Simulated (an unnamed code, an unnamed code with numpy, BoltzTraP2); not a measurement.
## KI: |S| of electrons against n = N_ionised, fitted and tested on a withheld row

System: KI, 2 K and 2 I in the cell, space group Cmcm. Cell as run: a = 4.704, b = 4.704, c = 8.293 Å, angles 90.0, 90.0, 120.0°, 4 atoms. From the study “What limits the mobility in KI”.

Method: DFT LDA, scalar-relativistic, plane waves, PAW (unnamed code). Settings shared by all rows: cutoff 420 eV. The relaxation-time mobilities include in-scattering, computed again from the inputs after a first pass without it. The continuum model cannot tell whether a carrier traps itself on a few atoms, as holes do in many halides and oxides. Two models stand side by side: the polaron model dresses the carrier and counts polar modes alone, while the relaxation-time model keeps the bare mass and adds acoustic and impurity scattering, so their mobilities need not agree. Hellwarth's formula also reads low where kT is well under the phonon energy, by about 3kT/2ħω. These are closed-form models on parabolic, isotropic bands, good for trends.

Parabolic valleys; elastic rates added, polar scattering with in-scattering (Rode's ladder).

The table, with one value held back:

```
n = N_ionised (cm⁻³)  |S| of electrons (μV/K)
            1.000e15                      944
            1.000e16                        ?
            1.000e17                      555
            1.000e18                      367
            1.000e19                      180
            1.000e20                       54
```

Q: Choose a law, fit it, and give the withheld |S| of electrons (n = N_ionised = 1.000e16 cm⁻³).

**Law.** For a non-degenerate semiconductor the Seebeck coefficient moves by (k/e) ln 10 = 198 μV/K for each decade of carriers, a straight line in log10 n. Only rows with |S| over 200 μV/K (a picked bound, near the onset of degeneracy) and past any maximum of |S| are used. In symbols, S = c0 + c1 log10 n, with |S| of electrons in μV/K.

**Fit.** Least squares on 3 rows: the means are 16.6667 for log10 n and 622 for the value; the sums about the means are Sxx = 4.66667 and Sxy = -899. So c1 = Sxy/Sxx = -192.64 and c0 = 622 − c1 × 16.6667 = 3832.71.

```
n = N_ionised (cm⁻³)  log10 n  computed    fit  computed − fit
            1.000e15       15       944  943.1             0.9
            1.000e17       17       555  557.8            -2.8
            1.000e18       18       367  365.2             1.8
```

The slope is -193 μV/K a decade, 97 % of the non-degenerate 198.

**Prediction.** At n = N_ionised = 1.000e16 cm⁻³, log10 n = 16, so the law predicts 750.5 μV/K. The computed value is 747 μV/K, 3.5 below the prediction (0.5 % of it). The row lies between fitted rows, so this is an interpolation.

Measured cost of this study's runs, whether or not they are used above (LDA, KI, 4 atoms), all on 2 threads of Arm Neoverse V2, shared host:

| program | run | k-mesh | cutoff | dense mesh | runs | wall time |
| --- | --- | --- | --- | --- | --- | --- |
| unnamed code | SCF | 4×4×2 | 420 eV | – | 2 | 1.7 to 2 s each |
| unnamed code | cell relaxation | 6×6×4 | 420 eV | – | 3 | 9.9 to 28 s each |
| unnamed code | SCF, dense-mesh levels and bands, from a saved state | 6×6×4 | 420 eV | 14×14×8 | 1 | 30 s |
| unnamed code | SCF and states at listed k-points, from a saved state | 6×6×4 | 420 eV | – | 1 | 21 s |
| BoltzTraP2 | BoltzTraP2 interpolation and integration | – | – | 14×14×8 | 1 | 3.3 s |
| unnamed code | relaxation of atoms and states at listed k-points | 4×4×2 | 420 eV | – | 8 | 3.8 to 7.5 s each |
| unnamed code | relaxation of atoms | 4×4×2 | 420 eV | – | 1 | 38 s |
| unnamed code | DFPT phonons | 6×6×4 | 420 eV | – | 1 | 3.3 min |

[Launcher and loader lines and one remark on files are left out of these logs.]

[Logs are printed without paths, hosts, clocks, repeated set-up lines and the standing remarks that a program may print on its own settings, such as how far it seeks lower states.]

[Hosts, paths, dates, database ids (printed as entryN), source tags and the programs' standing remarks are cut or masked in the printed files.]
